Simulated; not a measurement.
# I_C (0) in a 108-atom cell of SiC (P6_3mc)

Aim: the structure, spin and electronic states of I_C in SiC (P6_3mc) with charge 0. The model is a cell of 108 host atoms with 1 C taken out and 1 I put in.

Calculated with an electronic-structure code; plane-wave PAW DFT, r2SCAN; relaxation and single points of a defect supercell.

## (1) The structure

The cell holds 108 atoms: 54 Si, 53 C and 1 I. Cell: a = 9.236 Å, b = 9.236 Å, c = 15.108 Å, α = 90.0°, β = 90.0°, γ = 120.0°. It derives from SiC (space group P6_3mc). Nearest the centre at fractional (0.556, 0.444, 0.542): I59 at 0.00 Å, Si89 at 1.89 Å, Si53 at 1.89 Å, Si101 at 1.89 Å, Si51 at 1.89 Å, C23 at 3.08 Å, C47 at 3.08 Å, C11 at 3.08 Å.

Known beforehand: the electronic dielectric constant, (7.09, 7.09, 7.35), and the static one, (10.43, 10.43, 10.95), computed on the host (DFPT, PBEsol, on the r2SCAN cell), and a cell off the functional's own equilibrium shifts the ionic part.

The cell's shortest repeat is 9.2 Å.

The run is spin-polarised, with the moment locked to 1 μB.

## (2) Relaxing the atoms, r2SCAN

Each atom starts 0.05 Å or so off its site in a random direction: a symmetric start keeps its symmetry, and would miss off-centre moves and Jahn–Teller distortions. Forces are taken at one point at (¼, ¼, ¼). The electron count is odd, so at least one spin is unpaired; this run locks the moment at 1 μB.

The input, q0_M1.relax/input.yaml:

```yaml
crystal:
  lattice:
    - [9.23599493, 0.0, 0.0]
    - [-4.61799746, 7.99860624, 0.0]
    - [0.0, 0.0, 15.1078644]
  atoms:
    - { symbol: Si, position: [0.11111111, 0.22222222, 0.8329854] }
    - { symbol: Si, position: [0.22222222, 0.11111111, 0.3329854] }
    - { symbol: Si, position: [0.22222222, 0.11111111, 0.66650102] }
[... 1 atom line left out ...]
    - { symbol: Si, position: [0.0, 0.0, 0.49972248] }
[... 3 atom lines left out ...]
    - { symbol: C, position: [0.11111111, 0.22222222, 0.70799668] }
[... 1 atom line left out ...]
    - { symbol: C, position: [0.22222222, 0.11111111, 0.54152848] }
[... 2 atom lines left out ...]
    - { symbol: Si, position: [0.22222222, 0.44444444, 0.3329854] }
    - { symbol: Si, position: [0.22222222, 0.44444444, 0.66650102] }
[... 1 atom line left out ...]
    - { symbol: Si, position: [0.0, 0.33333333, 0.49972248] }
[... 5 atom lines left out ...]
    - { symbol: C, position: [0.22222222, 0.44444444, 0.54152848] }
[... 5 atom lines left out ...]
    - { symbol: Si, position: [0.0, 0.66666667, 0.49972248] }
[... 2 atom lines left out ...]
    - { symbol: C, position: [0.0, 0.66666667, 0.37436694] }
[... 4 atom lines left out ...]
    - { symbol: Si, position: [0.44444444, 0.22222222, 0.8329854] }
    - { symbol: Si, position: [0.55555556, 0.11111111, 0.3329854] }
    - { symbol: Si, position: [0.55555556, 0.11111111, 0.66650102] }
[... 1 atom line left out ...]
    - { symbol: Si, position: [0.33333333, 0.0, 0.49972248] }
[... 2 atom lines left out ...]
    - { symbol: C, position: [0.33333333, 0.0, 0.37436694] }
    - { symbol: C, position: [0.44444444, 0.22222222, 0.70799668] }
[... 1 atom line left out ...]
    - { symbol: C, position: [0.55555556, 0.11111111, 0.54152848] }
[... 1 atom line left out ...]
    - { symbol: Si, position: [0.44444444, 0.55555556, 0.8329854] }
    - { symbol: Si, position: [0.55555556, 0.44444444, 0.3329854] }
    - { symbol: Si, position: [0.55555556, 0.44444444, 0.66650102] }
[... 1 atom line left out ...]
    - { symbol: Si, position: [0.33333333, 0.33333333, 0.49972248] }
[... 2 atom lines left out ...]
    - { symbol: C, position: [0.33333333, 0.33333333, 0.37436694] }
    - { symbol: C, position: [0.44444444, 0.55555556, 0.70799668] }
[... 1 atom line left out ...]
    - { symbol: I, position: [0.55555556, 0.44444444, 0.54152848] }
[... 2 atom lines left out ...]
    - { symbol: Si, position: [0.55555556, 0.77777778, 0.3329854] }
    - { symbol: Si, position: [0.55555556, 0.77777778, 0.66650102] }
[... 1 atom line left out ...]
    - { symbol: Si, position: [0.33333333, 0.66666667, 0.49972248] }
[... 2 atom lines left out ...]
    - { symbol: C, position: [0.33333333, 0.66666667, 0.37436694] }
[... 2 atom lines left out ...]
    - { symbol: C, position: [0.55555556, 0.77777778, 0.54152848] }
[... 5 atom lines left out ...]
    - { symbol: Si, position: [0.66666667, 0.0, 0.49972248] }
[... 3 atom lines left out ...]
    - { symbol: C, position: [0.77777778, 0.22222222, 0.70799668] }
[... 3 atom lines left out ...]
    - { symbol: Si, position: [0.77777778, 0.55555556, 0.8329854] }
    - { symbol: Si, position: [0.88888889, 0.44444444, 0.3329854] }
    - { symbol: Si, position: [0.88888889, 0.44444444, 0.66650102] }
[... 1 atom line left out ...]
    - { symbol: Si, position: [0.66666667, 0.33333333, 0.49972248] }
[... 2 atom lines left out ...]
    - { symbol: C, position: [0.66666667, 0.33333333, 0.37436694] }
    - { symbol: C, position: [0.77777778, 0.55555556, 0.70799668] }
[... 1 atom line left out ...]
    - { symbol: C, position: [0.88888889, 0.44444444, 0.54152848] }
[... 2 atom lines left out ...]
    - { symbol: Si, position: [0.88888889, 0.77777778, 0.3329854] }
    - { symbol: Si, position: [0.88888889, 0.77777778, 0.66650102] }
[... 1 atom line left out ...]
    - { symbol: Si, position: [0.66666667, 0.66666667, 0.49972248] }
[... 2 atom lines left out ...]
    - { symbol: C, position: [0.66666667, 0.66666667, 0.37436694] }
    - { symbol: C, position: [0.77777778, 0.88888889, 0.70799668] }
[... 1 atom line left out ...]
    - { symbol: C, position: [0.88888889, 0.77777778, 0.54152848] }
    - { symbol: C, position: [0.77777778, 0.88888889, 0.04152848] }
  host:
    repeats: [3, 3, 1]
    atoms:
      - { symbol: Si, position: [0.33333333, 0.66666667, 0.8329854] }
      - { symbol: Si, position: [0.66666667, 0.33333333, 0.3329854] }
      # ... 10 more atoms of the perfect host
basis:
  ecutwfc: 500
  xc_grid: 2
hamiltonian:
  xc: r2scan
  pseudopotentials: { kind: paw, paw: { folder: soft_1 } }
kpoints:
  mp_grid: { grid: [1, 1, 1], shift: [0.25, 0.25, 0.25] }
magnetization:
  spin_polarized: true
  initial_magnetization: 1
  spin_locking: { lock_magnetization: hard }
scf:
  occupations: { method: fixed }
  max_iter: 60
output:
  forces: true
  charged_corrections:
    epsilon: [7.09, 7.09, 7.35]
    static_epsilon: [10.43, 10.43, 10.95]
    defect_position: [0.555556, 0.444444, 0.541528]
relax:
  f_tol: 0.02
  max_steps: 80
  random_displacement: { amplitude: 0.05, seed: 9512 }
checkpoint:
  write: "../q0_M1.relax.run"
  compress: false
  write_wavefunctions: true
  write_every: 100000
```

The run is started by

```
dft run input.yaml --threads 4 --pin off --max-ram 15073MiB --backend cpu --events-out ev --progress --plain --runs-dir out
```

Numbers of over 12 decimals in the logs are rounded to 6 here.

Output:

```text
[... repeated set-up lines and file paths are left out, and long positions are rounded to six places ...]
Warning: This run holds its total moment fixed (magnetization.spin_locking.lock_magnetization: hard) and mixes its density by anderson or broyden (scf.mixing.algorithm, typed or taken by auto). [...]
Engine: dft, x86_64-unknown-linux-gnu
Pseudopotentials: kind: paw
Pseudopotential: Si, paw, valence charge 4, recommended cutoff 500 eV (meta_gga), soft_1/Si.paw
Pseudopotential: C, paw, valence charge 4, recommended cutoff 500 eV (meta_gga), soft_1/C.paw
Pseudopotential: I, paw, valence charge 17, recommended cutoff 500 eV (meta_gga), soft_1/I.paw
Functional definition: r2SCAN
  parameter k0 = 0.174
  parameter k1 = 0.065
  parameter a1 = 4.9479
  exchange = r2scan_x(k0 = k0, k1 = k1, a1 = a1)
  correlation = r2scan_c
Crystal: 108 atoms, lattice volume = 1116.095 Å³
Basis set: ecut = 500 eV, 28399 PW (Γ), exchange–correlation on 144×144×240 points (8 copies of the dense FFT grid, shifted against one another)
Bands: 331, of which v1, the nominal top of the filled ones, is band 223 counted from 1 (222 counted from 0)
Symmetry: 1 space group operations
k-points: 1
Non-local potential: Si, projectors of the file, l = 0: 2, l = 1: 2, l = 2: 1
Non-local potential: C, projectors of the file, l = 0: 2, l = 1: 2, l = 2: 1
Non-local potential: I, projectors of the file, l = 0: 2, l = 1: 2, l = 2: 2, l = 3: 1
PAW form: soft (Blöchl's): semilocal exchange-correlation on the pseudo side does not see the compensation charge
PAW frozen core: Si, regenerated for the run's functional (the file was generated under x = pbe(κ = 0.804, μ = 0.219515), c = pbe(β = 0.066725))
PAW frozen core: C, regenerated for the run's functional (the file was generated under x = pbe(κ = 0.804, μ = 0.219515), c = pbe(β = 0.066725))
PAW frozen core: I, regenerated for the run's functional (the file was generated under x = pbe(κ = 0.804, μ = 0.219515), c = pbe(β = 0.066725))
PAW one-centre angular grid: Si, 302 points (default); XC on 160 Gauss nodes
PAW one-centre angular grid: C, 302 points (default); XC on 219 of its mesh's 2255 points in the sphere
PAW one-centre angular grid: I, 590 points (default); XC on 160 Gauss nodes
Initial density: superposition of atomic densities (chi_scale 0.1, normalization cell, long waves kept (reshape's long-wave potential 0.41 eV rms))
Starting moments: Σ|m| = 1 μB on 108 of 108 sites
Initial wavefunctions: pseudopotential atomic-orbital guess
Functional: x = r2scan, c = r2scan; τ floored in thin density (d = 2e-4 eV/Å³)
SCF iter   1: F=—  HF=-55461.224224 eV  |F-HF|=—  |Δ(HF+E_count)|=         —  Δρ=7.28e-2 (↑7.23e-2 ↓7.28e-2)  dr2=3.48e2  dr2_τ=7.49e0  dr2_m=5.49e-3  M=1.000 μB ∫|m|=1.002 μB  β_m=1.20  ethr=3.10e-3  ⟨swp⟩=5.0  Hψ=2246  notcnv=0  defer=210
preconditioner: auto → Resta (q_TF=auto, 2.341 Å⁻¹)  ε∞=3.8  [insulator: Δε(μ)=0.072 eV  Ē_g=13.779 eV  n_scr=244 (ndim 8)  ℏωp=23.2 eV  f_vac=0.000  ε∞_Penn≈3.8]
spin=Collinear: Resta preconditioning applied to the charge; magnetization (m = ρ↑ − ρ↓) channel mixes plain (no charge-response kernel on spin).
SCF iter   2: F=—  HF=-55397.117505 eV  |F-HF|=—  |Δ(HF+E_count)|=    6.41e1  Δρ=4.23e-2 (↑4.23e-2 ↓4.23e-2)  dr2=1.02e2  dr2_τ=3.99e-1  dr2_m=1.99e-2  M=1.000 μB ∫|m|=1.138 μB  β_m=1.20  ethr=3.10e-3  ⟨swp⟩=5.0  Hψ=1156  notcnv=0  defer=210  κ⁻¹=1.0e0(r=1)
SCF iter   3: F=—  HF=-55378.357877 eV  |F-HF|=—  |Δ(HF+E_count)|=    1.88e1  Δρ=1.85e-2 (↑1.85e-2 ↓1.84e-2)  dr2=1.35e1  dr2_τ=4.34e-2  dr2_m=1.08e-2  M=1.000 μB ∫|m|=1.322 μB  β_m=1.20  ethr=3.10e-3  ⟨swp⟩=6.0  Hψ=1504  notcnv=0  defer=212  κ⁻¹=1.2e-1(r=2)
SCF iter   4: F=—  HF=-55378.778555 eV  |F-HF|=—  |Δ(HF+E_count)|=   4.21e-1  Δρ=1.10e-2 (↑1.10e-2 ↓1.10e-2)  dr2=3.44e0  dr2_τ=1.58e-2  dr2_m=2.04e-3  M=1.000 μB ∫|m|=1.217 μB  β_m=1.20  ethr=3.03e-3  ⟨swp⟩=3.0  Hψ=1030  notcnv=0  defer=211  κ⁻¹=5.8e-3(r=3)
SCF iter   5: F=—  HF=-55379.306887 eV  |F-HF|=—  |Δ(HF+E_count)|=   5.28e-1  Δρ=3.66e-3 (↑3.60e-3 ↓3.66e-3)  dr2=4.16e-1  dr2_τ=2.46e-3  dr2_m=4.20e-3  M=1.000 μB ∫|m|=1.194 μB  β_m=1.20  ethr=7.72e-4  ⟨swp⟩=4.5  Hψ=911  notcnv=0  defer=213  κ⁻¹=7.5e-4(r=4)
SCF iter   6: F=—  HF=-55379.377507 eV  |F-HF|=—  |Δ(HF+E_count)|=   7.06e-2  Δρ=1.30e-3 (↑1.30e-3 ↓1.27e-3)  dr2=5.32e-2  dr2_τ=3.50e-4  dr2_m=1.81e-3  M=1.000 μB ∫|m|=1.193 μB  β_m=1.20  ethr=9.35e-5  ⟨swp⟩=4.0  Hψ=911  notcnv=0  defer=213  κ⁻¹=4.1e-4(r=5)
SCF iter   7: F=—  HF=-55379.387681 eV  |F-HF|=—  |Δ(HF+E_count)|=   1.02e-2  Δρ=5.31e-4 (↑5.31e-4 ↓5.12e-4)  dr2=8.04e-3  dr2_τ=5.82e-5  dr2_m=7.25e-5  M=1.000 μB ∫|m|=1.177 μB  β_m=1.20  ethr=1.20e-5  ⟨swp⟩=4.5  Hψ=813  notcnv=0  defer=213  κ⁻¹=4.2e-5(r=6)
SCF iter   8: F=—  HF=-55379.388837 eV  |F-HF|=—  |Δ(HF+E_count)|=   1.16e-3  Δρ=3.44e-4 (↑3.38e-4 ↓3.44e-4)  dr2=2.93e-3  dr2_τ=2.09e-5  dr2_m=6.99e-6  M=1.000 μB ∫|m|=1.169 μB  β_m=1.20  ethr=1.81e-6  ⟨swp⟩=3.0  Hψ=1103  notcnv=0  defer=213  κ⁻¹=6.6e-6(r=7)
SCF iter   9: F=—  HF=-55379.389785 eV  |F-HF|=—  |Δ(HF+E_count)|=   9.48e-4  Δρ=1.18e-4 (↑1.18e-4 ↓1.16e-4)  dr2=4.01e-4  dr2_τ=2.16e-6  dr2_m=3.53e-6  M=1.000 μB ∫|m|=1.171 μB  β_m=1.20  ethr=6.59e-7  ⟨swp⟩=2.5  Hψ=895  notcnv=0  defer=213  κ⁻¹=9.9e-7(r=8)
SCF iter  10: F=—  HF=-55379.389956 eV  |F-HF|=—  |Δ(HF+E_count)|=   1.71e-4  Δρ=3.89e-5 (↑3.73e-5 ↓3.89e-5)  dr2=5.81e-5  dr2_τ=3.21e-7  dr2_m=1.06e-6  M=1.000 μB ∫|m|=1.172 μB  β_m=1.20  ethr=9.01e-8  ⟨swp⟩=2.5  Hψ=891  notcnv=0  defer=213  κ⁻¹=8.7e-7(r=8)
SCF iter  11: F=—  HF=-55379.389978 eV  |F-HF|=—  |Δ(HF+E_count)|=   2.16e-5  Δρ=1.52e-5 (↑1.42e-5 ↓1.52e-5)  dr2=7.08e-6  dr2_τ=3.31e-8  dr2_m=1.28e-7  M=1.000 μB ∫|m|=1.171 μB  β_m=1.20  ethr=2.25e-9  ⟨swp⟩=4.0  Hψ=2263  notcnv=0  κ⁻¹=7.4e-7(r=8)
SCF iter  12: F=-55379.389977 eV  HF=-55379.389977 eV  |F-HF|=5.79e-7  |Δ(HF+E_count)|=   2.96e-7  Δρ=9.28e-6 (↑9.28e-6 ↓8.99e-6)  dr2=2.85e-6  dr2_τ=1.33e-8  dr2_m=1.56e-8  M=1.000 μB ∫|m|=1.171 μB  ethr=1.59e-9  ⟨swp⟩=5.5  Hψ=1933  notcnv=0
SCF 1 converged in 12 iterations: F = -55379.389977 eV  dr2 = 2.85e-6
  greatest PAW one-centre occupation: 1.000 electrons in one spin orbital (limit 2), on the I atom at site 58 (counted from 0), in its partial waves of l = 2
relax step   1: F+E_penalty+E_count = -55379.38997687 eV  Δ(F+E_penalty+E_count) = +0.000e0 eV  max|allowed force component| = 2.457e1 eV/Å  Δτ_max = 0.0000 Å  (12 SCF iters, dr2 threshold 1.00e-5 eV, accepted)
[... the SCF cycles and remarks between the steps are left out from here to the last step ...]
[...]
relax step  12: F+E_penalty+E_count = -55401.57752729 eV  Δ(F+E_penalty+E_count) = -8.267e-4 eV  max|allowed force component| = 6.774e-2 eV/Å  Δτ_max = 0.0083 Å  (9 SCF iters, accepted)
relax step  13: F+E_penalty+E_count = -55401.57771744 eV  Δ(F+E_penalty+E_count) = -1.901e-4 eV  max|allowed force component| = 2.907e-2 eV/Å  Δτ_max = 0.0064 Å  (8 SCF iters, dr2 threshold 6.35e-7 eV, accepted)
SCF iter   1: F=—  HF=-55401.578238 eV  |F-HF|=—  |Δ(HF+E_count)|=         —  Δρ=3.12e-5 (↑3.12e-5 ↓2.76e-5)  dr2=4.21e-5  dr2_τ=8.08e-6  dr2_m=1.19e-6  M=1.000 μB ∫|m|=2.112 μB  β_m=1.20  ethr=1.15e-7  ⟨swp⟩=5.0  Hψ=1254  notcnv=0  defer=213
SCF iter   2: F=—  HF=-55401.577810 eV  |F-HF|=—  |Δ(HF+E_count)|=   4.28e-4  Δρ=2.19e-5 (↑2.19e-5 ↓2.07e-5)  dr2=2.20e-5  dr2_τ=2.51e-8  dr2_m=2.60e-7  M=1.000 μB ∫|m|=2.110 μB  β_m=1.20  ethr=9.45e-9  ⟨swp⟩=2.5  Hψ=1114  notcnv=0  defer=213  κ⁻¹=1.0e0(r=1)
SCF iter   3: F=—  HF=-55401.577806 eV  |F-HF|=—  |Δ(HF+E_count)|=   3.89e-6  Δρ=1.15e-5 (↑1.07e-5 ↓1.15e-5)  dr2=5.82e-6  dr2_τ=8.50e-9  dr2_m=2.01e-8  M=1.000 μB ∫|m|=2.108 μB  β_m=1.20  ethr=4.95e-9  ⟨swp⟩=2.5  Hψ=901  notcnv=0  defer=213  κ⁻¹=2.4e-1(r=2)
SCF iter   4: F=—  HF=-55401.577805 eV  |F-HF|=—  |Δ(HF+E_count)|=   6.69e-7  Δρ=5.01e-6 (↑4.99e-6 ↓5.01e-6)  dr2=9.78e-7  dr2_τ=2.56e-9  dr2_m=3.59e-8  M=1.000 μB ∫|m|=2.107 μB  β_m=1.20  ethr=1.31e-9  ⟨swp⟩=2.0  Hψ=900  notcnv=0  defer=213  κ⁻¹=2.4e-2(r=3)
SCF iter   5: F=—  HF=-55401.577806 eV  |F-HF|=—  |Δ(HF+E_count)|=   6.33e-7  Δρ=2.25e-6 (↑2.25e-6 ↓2.20e-6)  dr2=1.75e-7  dr2_τ=6.37e-10  dr2_m=8.43e-9  M=1.000 μB ∫|m|=2.108 μB  β_m=1.20  ethr=2.20e-10  ⟨swp⟩=3.0  Hψ=893  notcnv=0  defer=213  κ⁻¹=2.2e-3(r=4)
SCF iter   6: F=—  HF=-55401.577806 eV  |F-HF|=—  |Δ(HF+E_count)|=   9.05e-8  Δρ=1.07e-6 (↑1.07e-6 ↓1.05e-6)  dr2=4.04e-8  dr2_τ=1.43e-10  dr2_m=1.07e-9  M=1.000 μB ∫|m|=2.109 μB  β_m=1.20  ethr=2.25e-11  ⟨swp⟩=5.0  Hψ=1944  notcnv=0  κ⁻¹=8.5e-4(r=5)
SCF iter   7: F=-55401.577806 eV  HF=-55401.577806 eV  |F-HF|=3.33e-9  |Δ(HF+E_count)|=   8.95e-9  Δρ=5.13e-7 (↑4.97e-7 ↓5.13e-7)  dr2=7.87e-9  dr2_τ=3.57e-11  dr2_m=3.27e-10  M=1.000 μB ∫|m|=2.109 μB  ethr=9.09e-12  ⟨swp⟩=4.0  Hψ=1887  notcnv=0
SCF 14 converged in 7 iterations: F = -55401.577806 eV  dr2 = 7.87e-9
relax step  14: F+E_penalty+E_count = -55401.57780622 eV  Δ(F+E_penalty+E_count) = -8.878e-5 eV  max|allowed force component| = 1.073e-2 eV/Å  Δτ_max = 0.0015 Å  (7 SCF iters, accepted)
NSCF: frozen V_eff on 1 k-points
the band table was solved once a step of the walk had ended and its energy, with any forces and stress, was formed, with the checks that follow a solve (3544 applications of the Hamiltonian). They found nothing against the state; [...]
iter 1 solved again at ethr=1.77e-12 eV; its pass at ethr=3.10e-3 eV (dr2=7.89e-9 eV) is discarded
SCF iter   1: F=—  HF=-55401.577806 eV  |F-HF|=—  |Δ(HF+E_count)|=         —  Δρ=5.13e-7 (↑4.97e-7 ↓5.13e-7)  dr2=7.87e-9  dr2_τ=3.57e-11  dr2_m=3.26e-10  M=1.000 μB ∫|m|=2.109 μB  β_m=1.20  ethr=1.77e-12  ⟨swp⟩=2.0  Hψ=2275  notcnv=0
SCF iter   2: F=-55401.577806 eV  HF=-55401.577806 eV  |F-HF|=1.77e-9  |Δ(HF+E_count)|=   3.31e-9  Δρ=3.66e-7 (↑3.58e-7 ↓3.66e-7)  dr2=4.43e-9  dr2_τ=1.64e-11  dr2_m=5.27e-11  M=1.000 μB ∫|m|=2.109 μB  ethr=1.77e-12  ⟨swp⟩=3.0  Hψ=1280  notcnv=0
SCF 15 converged in 2 iterations: F = -55401.577806 eV  dr2 = 4.43e-9
NSCF: frozen V_eff on 1 k-points
the band table was solved once a step of the walk had ended and its energy, with any forces and stress, was formed, with the checks that follow a solve (2149 applications of the Hamiltonian). They found nothing against the state; [...]
SCF converged after 2 iterations
Stability not checked: this state was not tested for a lower state beside it, because the mixer in use, unlike msr1, does not test its closes by its own steps (another_mixer; see scf.mixing.algorithm and scf.lower_state_search)
Magnetization: 1.0000 μB (223.0000 up, 222.0000 down)
Absolute magnetization: 2.1155 μB (∫|ρ↑−ρ↓|, with the PAW one-centre terms)
Spin contamination: 0.3599 ħ² per cell (⟨S²⟩ above its minimum at these occupations)
Per-site moments (μB) at R_I (Å): [(-9.716460858281024e-5, 0.774824), (0.0019821, 0.768795), (0.00164012, 0.773550), [... 105 left out ...]
Free energy (F): -55401.577806 eV
Harris-Foulkes:  -55401.577806 eV  (|F-HF|=1.77e-9)
Internal energy: -55401.577806 eV  (E = F + TS)
E sigma→0 (E₀):  -55401.577806 eV
Fermi energy:    11.900716 (↑ 11.900716, ↓ 11.665769) eV
--- Per-component energies (eV) ---
  E_band       = 1121.881408
  E_kinetic    = 7323.940019
  E_local      = -7272.133467  (includes V_loc(G=0)·N_el)
  E_nonlocal   = 2480.313653
  E_hartree    = 2784.267343
  E_xc         = -5547.322456
  E_vxc        = -6438.967063  (∫ρ·V_xc dr)
  E_paw        = -38180.639753  (= ΣΔE_a)
  E_vpaw       = -840.572122  (= ΣTr[D̂ρ^β])
  E_aug_tail   = 0.000164  (compensation charges beyond the density's cutoff)
  E_vtau       = 300.765713  (kinetic-family band-sum trace: ∫τ·v_τ [+ j·A + Jᵃ·Aᵃ] dr)
  E_ewald      = -16984.635996
  E_core_change = -5.367313  (= ΣΔE_core)
  E_smearing   = -0.000000  (= −TS)
  E_closure    = 0.000000  (closes the sum)
  Σ components = -55401.577806   (vs F -55401.577806, Δ=0.00e0)
--- Forces (eV/Å), atoms counted from 1 ---
  atom   1  Si     0.00021910    -0.00019038    -0.00052834
  atom   2  Si     0.00013036     0.00102838     0.00079937
  [... 8 atoms left out ...]
  atom  11  C      0.00142062     0.00062445     0.00120753
  [... 11 atoms left out ...]
  atom  23  C      0.00112959     0.00104287     0.00071448
  [... 23 atoms left out ...]
  atom  47  C     -0.00229656     0.00207497     0.00058709
  [... 3 atoms left out ...]
  atom  51  Si    -0.00044074     0.00046199    -0.01092433
  [... 1 atom left out ...]
  atom  53  Si     0.00072522     0.00015273     0.00083288
  [... 5 atoms left out ...]
  atom  59  I     -0.00624390    -0.00221290     0.00312141
  [... 11 atoms left out ...]
  atom  71  C     -0.00124690    -0.00064703     0.00023071
  [... 17 atoms left out ...]
  atom  89  Si     0.00350303    -0.00220924    -0.00343112
  [... 11 atoms left out ...]
  atom 101  Si    -0.00099767     0.00086121    -0.00026250
  [... 5 atoms left out ...]
  atom 107  C      0.00139775     0.00093212     0.00054005
  [... 1 atom left out ...]
  max |Σ_I F_I| component: 1.73e-2 eV/Å
--- Band table (eV) ---
  k-point 0 ↑: bands = ["-37.1861", "-37.1722", "-37.1451", "-37.1263", [... 323 left out ...] "18.4189", "18.4385", "18.4794", "18.4955"]
  k-point 0 ↓: bands = ["-37.1833", "-37.1703", "-37.1383", "-37.1193", [... 323 left out ...] "18.4417", "18.4553", "18.4909", "18.5060"]
--- Relaxed structure (14 steps of the walk, 14 accepted, 0 SCFs on fresh bases) ---
  F+E_penalty+E_count = -55401.57780622 eV   max|allowed force component| = 1.073e-2 eV/Å
  atoms:
    - { symbol: Si, position: [0.111626, 0.221411, 0.833369] }
    - { symbol: Si, position: [0.219561, 0.109515, 0.328984] }
    [... 8 atoms left out ...]
    - { symbol: C, position: [0.218901, 0.104180, 0.543590] }
    [... 11 atoms left out ...]
    - { symbol: C, position: [0.217486, 0.447393, 0.542702] }
    [... 23 atoms left out ...]
    - { symbol: C, position: [0.550200, 0.104572, 0.543414] }
    [... 3 atoms left out ...]
    - { symbol: Si, position: [0.556180, 0.444462, 0.707796] }
    [... 1 atom left out ...]
    - { symbol: Si, position: [0.258691, 0.296892, 0.485910] }
    [... 5 atoms left out ...]
    - { symbol: I, position: [0.549941, 0.436867, 0.543452] }
    [... 11 atoms left out ...]
    - { symbol: C, position: [0.555446, 0.782997, 0.541136] }
    [... 17 atoms left out ...]
    - { symbol: Si, position: [0.704193, 0.296617, 0.485376] }
    [... 11 atoms left out ...]
    - { symbol: Si, position: [0.693524, 0.719925, 0.489490] }
    [... 5 atoms left out ...]
    - { symbol: C, position: [0.894921, 0.782843, 0.542003] }
    [... 1 atom left out ...]
```

The job ended after 7 min (4 threads of Intel Xeon 6975P-C (Granite Rapids), shared host; peak memory 5.5 GiB; 27 min of CPU time).

(Part 1 of 2 ends here.)

[Logs are printed without paths, hosts, clocks, repeated set-up lines and the standing remarks that a program may print on its own settings, such as how far it seeks lower states.]

[Hosts, paths, dates, database ids (printed as entryN), source tags and the programs' standing remarks are cut or masked in the printed files.]

[A defect's name tells the site on which it was built; relaxed atoms can leave that site.]

[For some hosts the program warned that the k-mesh of the response run may be too coarse for force constants and the static dielectric constant; such warnings are not shown here.]
